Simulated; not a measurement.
**The substitutional impurity Bi_Mg in MgO (Fm-3m) at charge −1**

How does the lattice of MgO (Fm-3m) respond to Bi_Mg at charge −1, and which states lie at the filling edge? The model is a cell of 54 host atoms with 1 Mg taken out and 1 Bi put in.

Calculated with an electronic-structure code; plane-wave PAW DFT, r2SCAN; relaxation and single points of a defect supercell at fixed charge in a uniform background.

### Step 1. Set-up

The cell holds 54 atoms: 26 Mg, 27 O and 1 Bi. Cell: a = 8.925 Å, b = 8.925 Å, c = 8.925 Å, α = 60.0°, β = 60.0°, γ = 60.0°. It derives from MgO (space group Fm-3m). Nearest the centre at fractional (0.667, 0.667, 0.333): Bi51 at 0.00 Å, O28 at 2.10 Å, O44 at 2.10 Å, O32 at 2.10 Å, O34 at 2.10 Å, O46 at 2.10 Å, O50 at 2.10 Å, Mg9 at 2.98 Å. The cell carries charge −1.

The host's dielectric constants go in as inputs: 3.24 for the electrons alone, 10.37 with the ions, from a response run on this crystal (DFPT, PBEsol) at that run's own cell.

The cell's shortest repeat is 8.9 Å.

### Step 2. Relaxation, r2SCAN

Each atom starts 0.05 Å or so off its site in a random direction: a symmetric start keeps its symmetry, and would miss off-centre moves and Jahn–Teller distortions. Forces are taken at one point at (¼, ¼, ¼). The cell holds 1 electron more than the neutral one, with a uniform background that keeps it neutral on the whole.

Input file qm1.relax/input.yaml:

```yaml
crystal:
  lattice:
    - [0.0, 6.31124291, 6.31124291]
    - [6.31124291, 0.0, 6.31124291]
    - [6.31124291, 6.31124291, 0.0]
  atoms:
    - { symbol: Mg, position: [0.0, 0.0, 0.0] }
    - { symbol: O, position: [0.16666667, 0.16666667, 0.16666667] }
    - { symbol: Mg, position: [0.0, 0.0, 0.33333333] }
    - { symbol: O, position: [0.16666667, 0.16666667, 0.5] }
    - { symbol: Mg, position: [0.0, 0.0, 0.66666667] }
    - { symbol: O, position: [0.16666667, 0.16666667, 0.83333333] }
    - { symbol: Mg, position: [0.0, 0.33333333, 0.0] }
    - { symbol: O, position: [0.16666667, 0.5, 0.16666667] }
    - { symbol: Mg, position: [0.0, 0.33333333, 0.33333333] }
    - { symbol: O, position: [0.16666667, 0.5, 0.5] }
    - { symbol: Mg, position: [0.0, 0.33333333, 0.66666667] }
    - { symbol: O, position: [0.16666667, 0.5, 0.83333333] }
    - { symbol: Mg, position: [0.0, 0.66666667, 0.0] }
    - { symbol: O, position: [0.16666667, 0.83333333, 0.16666667] }
    - { symbol: Mg, position: [0.0, 0.66666667, 0.33333333] }
    - { symbol: O, position: [0.16666667, 0.83333333, 0.5] }
    - { symbol: Mg, position: [0.0, 0.66666667, 0.66666667] }
    - { symbol: O, position: [0.16666667, 0.83333333, 0.83333333] }
    - { symbol: Mg, position: [0.33333333, 0.0, 0.0] }
    - { symbol: O, position: [0.5, 0.16666667, 0.16666667] }
    - { symbol: Mg, position: [0.33333333, 0.0, 0.33333333] }
    - { symbol: O, position: [0.5, 0.16666667, 0.5] }
    - { symbol: Mg, position: [0.33333333, 0.0, 0.66666667] }
    - { symbol: O, position: [0.5, 0.16666667, 0.83333333] }
    - { symbol: Mg, position: [0.33333333, 0.33333333, 0.0] }
    - { symbol: O, position: [0.5, 0.5, 0.16666667] }
    - { symbol: Mg, position: [0.33333333, 0.33333333, 0.33333333] }
    - { symbol: O, position: [0.5, 0.5, 0.5] }
    - { symbol: Mg, position: [0.33333333, 0.33333333, 0.66666667] }
    - { symbol: O, position: [0.5, 0.5, 0.83333333] }
    - { symbol: Mg, position: [0.33333333, 0.66666667, 0.0] }
    - { symbol: O, position: [0.5, 0.83333333, 0.16666667] }
    - { symbol: Mg, position: [0.33333333, 0.66666667, 0.33333333] }
    - { symbol: O, position: [0.5, 0.83333333, 0.5] }
    - { symbol: Mg, position: [0.33333333, 0.66666667, 0.66666667] }
    - { symbol: O, position: [0.5, 0.83333333, 0.83333333] }
    - { symbol: Mg, position: [0.66666667, 0.0, 0.0] }
    - { symbol: O, position: [0.83333333, 0.16666667, 0.16666667] }
    - { symbol: Mg, position: [0.66666667, 0.0, 0.33333333] }
    - { symbol: O, position: [0.83333333, 0.16666667, 0.5] }
    - { symbol: Mg, position: [0.66666667, 0.0, 0.66666667] }
    - { symbol: O, position: [0.83333333, 0.16666667, 0.83333333] }
    - { symbol: Mg, position: [0.66666667, 0.33333333, 0.0] }
    - { symbol: O, position: [0.83333333, 0.5, 0.16666667] }
    - { symbol: Mg, position: [0.66666667, 0.33333333, 0.33333333] }
    - { symbol: O, position: [0.83333333, 0.5, 0.5] }
    - { symbol: Mg, position: [0.66666667, 0.33333333, 0.66666667] }
    - { symbol: O, position: [0.83333333, 0.5, 0.83333333] }
    - { symbol: Mg, position: [0.66666667, 0.66666667, 0.0] }
    - { symbol: O, position: [0.83333333, 0.83333333, 0.16666667] }
    - { symbol: Bi, position: [0.66666667, 0.66666667, 0.33333333] }
    - { symbol: O, position: [0.83333333, 0.83333333, 0.5] }
    - { symbol: Mg, position: [0.66666667, 0.66666667, 0.66666667] }
    - { symbol: O, position: [0.83333333, 0.83333333, 0.83333333] }
  host:
    repeats: [3, 3, 3]
    atoms:
      - { symbol: Mg, position: [0.0, 0.0, 0.0] }
      - { symbol: O, position: [0.5, 0.5, 0.5] }
total_charge: -1
basis:
  ecutwfc: 500
  xc_grid: 2
hamiltonian:
  xc: r2scan
  pseudopotentials: { kind: paw, paw: { folder: soft_1 } }
kpoints:
  mp_grid: { grid: [1, 1, 1], shift: [0.25, 0.25, 0.25] }
scf:
  occupations: { method: fixed }
  max_iter: 100
output:
  forces: true
  charged_corrections:
    epsilon: 3.24
    static_epsilon: 10.37
    defect_position: [0.666667, 0.666667, 0.333333]
relax:
  f_tol: 0.02
  max_steps: 80
  random_displacement: { amplitude: 0.05, seed: 8196 }
checkpoint:
  write: "../qm1.relax.run"
  compress: false
  write_wavefunctions: true
  write_every: 100000
```

The run is started by

```bash
> dft run input.yaml --threads 4 --pin off --max-ram 7536MiB --backend cpu --events-out ev --progress --plain --runs-dir out
```

Numbers of over 12 decimals in the logs are rounded to 6 here.

The log of the run:

```text
[... repeated set-up lines and file paths are left out, and long positions are rounded to six places ...]
Engine: dft, aarch64-unknown-linux-gnu
Pseudopotentials: kind: paw
Pseudopotential: Mg, paw, valence charge 10, recommended cutoff 500 eV (meta_gga), soft_1/Mg.paw
Pseudopotential: O, paw, valence charge 6, recommended cutoff 500 eV (meta_gga), soft_1/O.paw
Pseudopotential: Bi, paw, valence charge 15, recommended cutoff 500 eV (meta_gga), soft_1/Bi.paw
Functional definition: r2SCAN
  parameter k0 = 0.174
  parameter k1 = 0.065
  parameter a1 = 4.9479
  exchange = r2scan_x(k0 = k0, k1 = k1, a1 = a1)
  correlation = r2scan_c
Crystal: 54 atoms, lattice volume = 502.776 Å³
Basis set: ecut = 500 eV, 12675 PW (Γ), exchange–correlation on 144×144×144 points (8 copies of the dense FFT grid, shifted against one another)
Bands: 273, of which v1, the nominal top of the filled ones, is band 219 counted from 1 (218 counted from 0)
Symmetry: 1 space group operations
k-points: 1
Non-local potential: Mg, projectors of the file, l = 0: 3, l = 1: 2, l = 2: 1
Non-local potential: O, projectors of the file, l = 0: 2, l = 1: 2, l = 2: 1
Non-local potential: Bi, projectors of the file, l = 0: 2, l = 1: 2, l = 2: 2, l = 3: 1
PAW form: soft (Blöchl's): semilocal exchange-correlation on the pseudo side does not see the compensation charge
PAW frozen core: Mg, regenerated for the run's functional (the file was generated under x = pbe(κ = 0.804, μ = 0.219515), c = pbe(β = 0.066725))
PAW frozen core: O, regenerated for the run's functional (the file was generated under x = pbe(κ = 0.804, μ = 0.219515), c = pbe(β = 0.066725))
PAW frozen core: Bi, regenerated for the run's functional (the file was generated under x = pbe(κ = 0.804, μ = 0.219515), c = pbe(β = 0.066725))
PAW one-centre angular grid: Mg, 302 points (default); XC on 224 Gauss nodes
PAW one-centre angular grid: O, 302 points (default); XC on 160 Gauss nodes
PAW one-centre angular grid: Bi, 590 points (default); XC on 160 Gauss nodes
Initial density: superposition of atomic densities (chi_scale 0.1, normalization cell, long waves kept (reshape's long-wave potential 0.10 eV rms))
Initial wavefunctions: pseudopotential atomic-orbital guess
Functional: x = r2scan, c = r2scan; τ floored in thin density (d = 2e-4 eV/Å³)
SCF iter   1: F=—  HF=-77902.859450 eV  |F-HF|=—  |Δ(HF+E_count)|=         —  Δρ=7.27e-2  dr2=1.67e1  dr2_τ=2.11e0  ethr=3.10e-3  ⟨swp⟩=4.0  Hψ=790  notcnv=0  defer=50
preconditioner: auto → Resta (q_TF=auto, 2.666 Å⁻¹)  ε∞=3.1  [insulator: Δε(μ)=1.447 eV  Ē_g=16.950 eV  n_scr=168 (ndim 8)  ℏωp=24.5 eV  f_vac=0.000  ε∞_Penn≈3.1]
SCF iter   2: F=—  HF=-77909.291535 eV  |F-HF|=—  |Δ(HF+E_count)|=    6.43e0  Δρ=3.75e-2  dr2=4.81e0  dr2_τ=2.35e-1  ethr=3.10e-3  ⟨swp⟩=2.0  Hψ=490  notcnv=0  defer=50
SCF iter   3: F=—  HF=-77912.402080 eV  |F-HF|=—  |Δ(HF+E_count)|=    3.11e0  Δρ=9.00e-3  dr2=2.22e-1  dr2_τ=2.94e-2  ethr=1.10e-3  ⟨swp⟩=3.0  Hψ=426  notcnv=0  defer=52
SCF iter   4: F=—  HF=-77912.564539 eV  |F-HF|=—  |Δ(HF+E_count)|=   1.62e-1  Δρ=3.29e-3  dr2=4.42e-2  dr2_τ=5.72e-3  ethr=5.07e-5  ⟨swp⟩=2.0  Hψ=405  notcnv=0  defer=51
SCF iter   5: F=—  HF=-77912.561494 eV  |F-HF|=—  |Δ(HF+E_count)|=   3.04e-3  Δρ=7.80e-4  dr2=1.69e-3  dr2_τ=1.96e-4  ethr=1.01e-5  ⟨swp⟩=3.0  Hψ=345  notcnv=0  defer=52
SCF iter   6: F=—  HF=-77912.564110 eV  |F-HF|=—  |Δ(HF+E_count)|=   2.62e-3  Δρ=2.36e-4  dr2=1.93e-4  dr2_τ=2.30e-5  ethr=3.87e-7  ⟨swp⟩=2.0  Hψ=344  notcnv=0  defer=52
SCF iter   7: F=—  HF=-77912.564209 eV  |F-HF|=—  |Δ(HF+E_count)|=   9.90e-5  Δρ=8.05e-5  dr2=2.07e-5  dr2_τ=3.33e-6  ethr=4.42e-8  ⟨swp⟩=2.0  Hψ=337  notcnv=0  defer=52
SCF iter   8: F=-77912.564217 eV  HF=-77912.564216 eV  |F-HF|=5.03e-7  |Δ(HF+E_count)|=   7.57e-6  Δρ=1.75e-5  dr2=9.28e-7  dr2_τ=1.14e-7  ethr=2.28e-9  ⟨swp⟩=4.0  Hψ=799  notcnv=0
SCF 1 converged in 8 iterations: F = -77912.564217 eV  dr2 = 9.28e-7
  greatest PAW one-centre occupation: 1.000 electrons in one spin orbital (limit 2), on the Mg atom at site 28 (counted from 0), in its partial waves of l = 0
relax step   1: F+E_penalty+E_count = -77912.56421666 eV  Δ(F+E_penalty+E_count) = +0.000e0 eV  max|allowed force component| = 4.090e0 eV/Å  Δτ_max = 0.0000 Å  (8 SCF iters, dr2 threshold 1.00e-5 eV, accepted)
[... the SCF cycles and remarks between the steps are left out from here to the last step ...]
relax step   2: F+E_penalty+E_count = -77915.05585104 eV  Δ(F+E_penalty+E_count) = -2.492e0 eV  max|allowed force component| = 1.581e0 eV/Å  Δτ_max = 0.1516 Å  (7 SCF iters, dr2 threshold 1.00e-4 eV, accepted)
relax step   3: F+E_penalty+E_count = -77916.39597766 eV  Δ(F+E_penalty+E_count) = -1.340e0 eV  max|allowed force component| = 7.019e-1 eV/Å  Δτ_max = 0.2000 Å  (7 SCF iters, dr2 threshold 1.00e-4 eV, accepted)
relax step   4: F+E_penalty+E_count = -77916.59007766 eV  Δ(F+E_penalty+E_count) = -1.941e-1 eV  max|allowed force component| = 7.318e-1 eV/Å  Δτ_max = 0.0491 Å  (6 SCF iters, dr2 threshold 7.36e-5 eV, accepted)
relax step   5: F+E_penalty+E_count = -77915.96350902 eV  Δ(F+E_penalty+E_count) = +6.266e-1 eV  max|allowed force component| = 1.569e0 eV/Å  Δτ_max = 0.1787 Å  (6 SCF iters, dr2 threshold 1.00e-4 eV, rejected (line search))
relax step   6: F+E_penalty+E_count = -77916.66114202 eV  Δ(F+E_penalty+E_count) = -7.106e-2 eV  max|allowed force component| = 2.124e-1 eV/Å  Δτ_max = 0.0446 Å  (9 SCF iters, accepted)
relax step   7: F+E_penalty+E_count = -77916.67370333 eV  Δ(F+E_penalty+E_count) = -1.256e-2 eV  max|allowed force component| = 5.188e-2 eV/Å  Δτ_max = 0.0196 Å  (5 SCF iters, dr2 threshold 3.80e-6 eV, accepted)
SCF iter   1: F=—  HF=-77916.674426 eV  |F-HF|=—  |Δ(HF+E_count)|=         —  Δρ=3.39e-4  dr2=3.12e-4  dr2_τ=6.08e-3  ethr=5.99e-7  ⟨swp⟩=5.0  Hψ=518  notcnv=0  defer=52
SCF iter   2: F=—  HF=-77916.674432 eV  |F-HF|=—  |Δ(HF+E_count)|=   5.41e-6  Δρ=1.83e-4  dr2=9.28e-5  dr2_τ=1.05e-5  ethr=7.13e-8  ⟨swp⟩=2.0  Hψ=404  notcnv=0  defer=52
SCF iter   3: F=—  HF=-77916.675006 eV  |F-HF|=—  |Δ(HF+E_count)|=   5.74e-4  Δρ=7.57e-5  dr2=2.08e-5  dr2_τ=3.48e-6  ethr=2.12e-8  ⟨swp⟩=2.0  Hψ=446  notcnv=0  defer=46
SCF iter   4: F=—  HF=-77916.675006 eV  |F-HF|=—  |Δ(HF+E_count)|=   2.35e-7  Δρ=1.83e-5  dr2=8.28e-7  dr2_τ=1.50e-7  ethr=4.76e-9  ⟨swp⟩=2.0  Hψ=333  notcnv=0  defer=46
SCF iter   5: F=—  HF=-77916.675007 eV  |F-HF|=—  |Δ(HF+E_count)|=   5.70e-7  Δρ=8.45e-6  dr2=1.83e-7  dr2_τ=1.68e-8  ethr=1.89e-10  ⟨swp⟩=2.0  Hψ=342  notcnv=0  defer=46
SCF iter   6: F=-77916.675007 eV  HF=-77916.675007 eV  |F-HF|=8.75e-9  |Δ(HF+E_count)|=   1.43e-7  Δρ=2.13e-6  dr2=1.62e-8  dr2_τ=2.26e-9  ethr=2.28e-11  ⟨swp⟩=4.0  Hψ=830  notcnv=0
SCF 8 converged in 6 iterations: F = -77916.675007 eV  dr2 = 1.62e-8
relax step   8: F+E_penalty+E_count = -77916.67500677 eV  Δ(F+E_penalty+E_count) = -1.303e-3 eV  max|allowed force component| = 1.899e-2 eV/Å  Δτ_max = 0.0060 Å  (6 SCF iters, accepted)
NSCF: frozen V_eff on 1 k-points
the band table was solved once a step of the walk had ended and its energy, with any forces and stress, was formed, with the checks that follow a solve (1123 applications of the Hamiltonian). They found nothing against the state; [...]
iter 1 solved again at ethr=3.67e-12 eV; its pass at ethr=3.10e-3 eV (dr2=1.61e-8 eV) is discarded
SCF iter   1: F=—  HF=-77916.675007 eV  |F-HF|=—  |Δ(HF+E_count)|=         —  Δρ=2.13e-6  dr2=1.61e-8  dr2_τ=2.26e-9  ethr=3.67e-12  ⟨swp⟩=1.0  Hψ=758  notcnv=0
SCF iter   2: F=-77916.675007 eV  HF=-77916.675007 eV  |F-HF|=6.55e-10  |Δ(HF+E_count)|=   1.57e-9  Δρ=6.04e-7  dr2=1.24e-9  dr2_τ=3.88e-10  ethr=3.67e-12  ⟨swp⟩=3.0  Hψ=611  notcnv=0
SCF 9 converged in 2 iterations: F = -77916.675007 eV  dr2 = 1.24e-9
NSCF: frozen V_eff on 1 k-points
the band table was solved once a step of the walk had ended and its energy, with any forces and stress, was formed, with the checks that follow a solve (798 applications of the Hamiltonian). They found nothing against the state; [...]
SCF converged after 2 iterations
Free energy (F): -77916.675007 eV
Harris-Foulkes:  -77916.675007 eV  (|F-HF|=6.55e-10)
Internal energy: -77916.675007 eV  (E = F + TS)
E sigma→0 (E₀):  -77916.675007 eV
Fermi energy:    13.225591 eV
--- Per-component energies (eV) ---
  E_band       = -7977.600640
  E_kinetic    = 6831.151919
  E_local      = -44948.017465  (includes V_loc(G=0)·N_el)
  E_nonlocal   = 6880.882786
  E_hartree    = 14999.457539
  E_xc         = -2799.529061
  E_vxc        = -3970.064878  (∫ρ·V_xc dr)
  E_paw        = -23050.799441  (= ΣΔE_a)
  E_vpaw       = -3022.983283  (= ΣTr[D̂ρ^β])
  E_aug_tail   = 0.007746  (compensation charges beyond the density's cutoff)
  E_vtau       = 252.507402  (kinetic-family band-sum trace: ∫τ·v_τ [+ j·A + Jᵃ·Aᵃ] dr)
  E_ewald      = -35829.160572
  E_core_change = -0.668458  (= ΣΔE_core)
  E_smearing   = -0.000000  (= −TS)
  E_closure    = 0.000000  (closes the sum)
  E_deformation_potential = -18.878592  (in the stress; not in F)
  Σ components = -77916.675007   (vs F -77916.675007, Δ=0.00e0)
--- Forces (eV/Å), atoms counted from 1 ---
  atom   1  Mg    -0.00735534    -0.00592039     0.00313314
  atom   2  O      0.00156590    -0.00271504     0.00042070
  [... 25 atoms left out ...]
  atom  28  O     -0.01899798    -0.00251435     0.01050317
  [... 3 atoms left out ...]
  atom  32  O      0.00395496    -0.00951806    -0.00157848
  [... 1 atom left out ...]
  atom  34  O     -0.00428394    -0.00823053     0.00297646
  atom  35  Mg     0.00367469    -0.00218689     0.00110363
  [... 8 atoms left out ...]
  atom  44  O      0.00495714     0.00018746    -0.01345486
  [... 1 atom left out ...]
  atom  46  O     -0.01391172     0.00007473     0.00043982
  atom  47  Mg     0.00568823     0.00406547     0.00102157
  [... 2 atoms left out ...]
  atom  50  O      0.01269708     0.01301997    -0.00760961
  atom  51  Bi     0.00132295     0.00669196    -0.00920924
  [... 1 atom left out ...]
  atom  53  Mg    -0.00017483     0.00148838     0.00480199
  [... 1 atom left out ...]
  max |Σ_I F_I| component: 1.67e-2 eV/Å
--- Charged-cell corrections in eV (Makov–Payne, q = -1.000 e, ε = 10.370) ---
  F (periodic)     = -77916.675007  (uncorrected; the corrections below are reported, never added to it)
  E_corr1          = +0.252188  (monopole, q²α_M/2εL)
  F Makov-Payne    = -77916.422819  (F + E_corr1; no measured alignment; for a localised charge, not one spread in a band: unchecked)
  no potential alignment in this run, which stands beside a crystal: run the host's input off dft write-host-input, and read the two finished runs by dft place-levels (neither reads a slab, a wire or a sheet, whose cell leaves a vacuum)
--- Band table (eV) ---
  k-point 0: bands = ["-67.0064", "-67.0047", "-67.0045", "-67.0034", [... 265 left out ...] "21.8718", "21.8778", "21.9727", "22.1581"]
--- Relaxed structure (8 steps of the walk, 7 accepted, 0 SCFs on fresh bases) ---
  F+E_penalty+E_count = -77916.67500677 eV   max|allowed force component| = 1.899e-2 eV/Å
  atoms:
    - { symbol: Mg, position: [0.004614, 0.003691, -0.005182] }
    - { symbol: O, position: [0.167115, 0.165924, 0.166369] }
    [... 25 atoms left out ...]
    - { symbol: O, position: [0.479551, 0.479738, 0.542284] }
    [... 3 atoms left out ...]
    - { symbol: O, position: [0.481136, 0.873998, 0.146553] }
    [... 1 atom left out ...]
    - { symbol: O, position: [0.459116, 0.852760, 0.521138] }
    - { symbol: Mg, position: [0.325856, 0.666311, 0.675091] }
    [... 8 atoms left out ...]
    - { symbol: O, position: [0.875791, 0.480197, 0.145714] }
    [... 1 atom left out ...]
    - { symbol: O, position: [0.853574, 0.458843, 0.520613] }
    - { symbol: Mg, position: [0.667031, 0.325185, 0.674831] }
    [... 2 atoms left out ...]
    - { symbol: O, position: [0.855003, 0.853604, 0.123875] }
    - { symbol: Bi, position: [0.667799, 0.666790, 0.333356] }
    [... 1 atom left out ...]
    - { symbol: Mg, position: [0.666645, 0.665969, 0.665121] }
    [... 1 atom left out ...]
```

Run time: 1.8 min. Hardware: 4 threads of Arm Neoverse V1, shared host; peak memory 1.5 GiB; 6.8 min of CPU time.

Relaxation path:

```csv
step,energy less that of the first step (eV),largest force component (eV/Å)
1,0.0000,4.0896
2,-2.4916,1.5808
3,-3.8318,0.7019
4,-4.0259,0.7318
5,-3.3993,1.5689
6,-4.0969,0.2124
7,-4.1095,0.0519
8,-4.1108,0.0190
```

Relaxation step 5 was tried and not accepted.

The atoms that moved most (Å, from the sites as typed, ahead of the random displacement, the mean shift of all atoms taken out):

```csv
atom,dx,dy,dz,length
O50,-0.142,-0.139,0.261,0.328
O28,0.139,0.132,-0.261,0.324
O44,-0.257,0.130,0.139,0.320
O34,0.256,-0.130,-0.139,0.319
O46,-0.129,0.253,-0.136,0.314
O32,0.130,-0.251,0.134,0.313
Mg13,-0.052,-0.001,0.053,0.075
Mg35,0.051,0.001,-0.053,0.074
```

The largest force component ends at 0.0190 eV/Å, within the tolerance of 0.02 eV/Å. The energy fell by 4.11 eV, counted from the randomly displaced start.

Neighbours of Bi51 at the end:

```csv
atom,distance (Å)
O46,2.362
O32,2.364
O34,2.367
O50,2.369
O44,2.369
O28,2.376
Mg39,2.948
Mg15,2.949
Mg53,2.952
Mg45,2.954
Mg33,2.956
Mg49,2.956
```

(Continued in part 2 of 2.)

[Logs are printed without paths, hosts, clocks, repeated set-up lines and the standing remarks that a program may print on its own settings, such as how far it seeks lower states.]

[Hosts, paths, dates, database ids (printed as entryN), source tags and the programs' standing remarks are cut or masked in the printed files.]

[A defect's name tells the site on which it was built; relaxed atoms can leave that site.]

[For some hosts the program warned that the k-mesh of the response run may be too coarse for force constants and the static dielectric constant; such warnings are not shown here.]
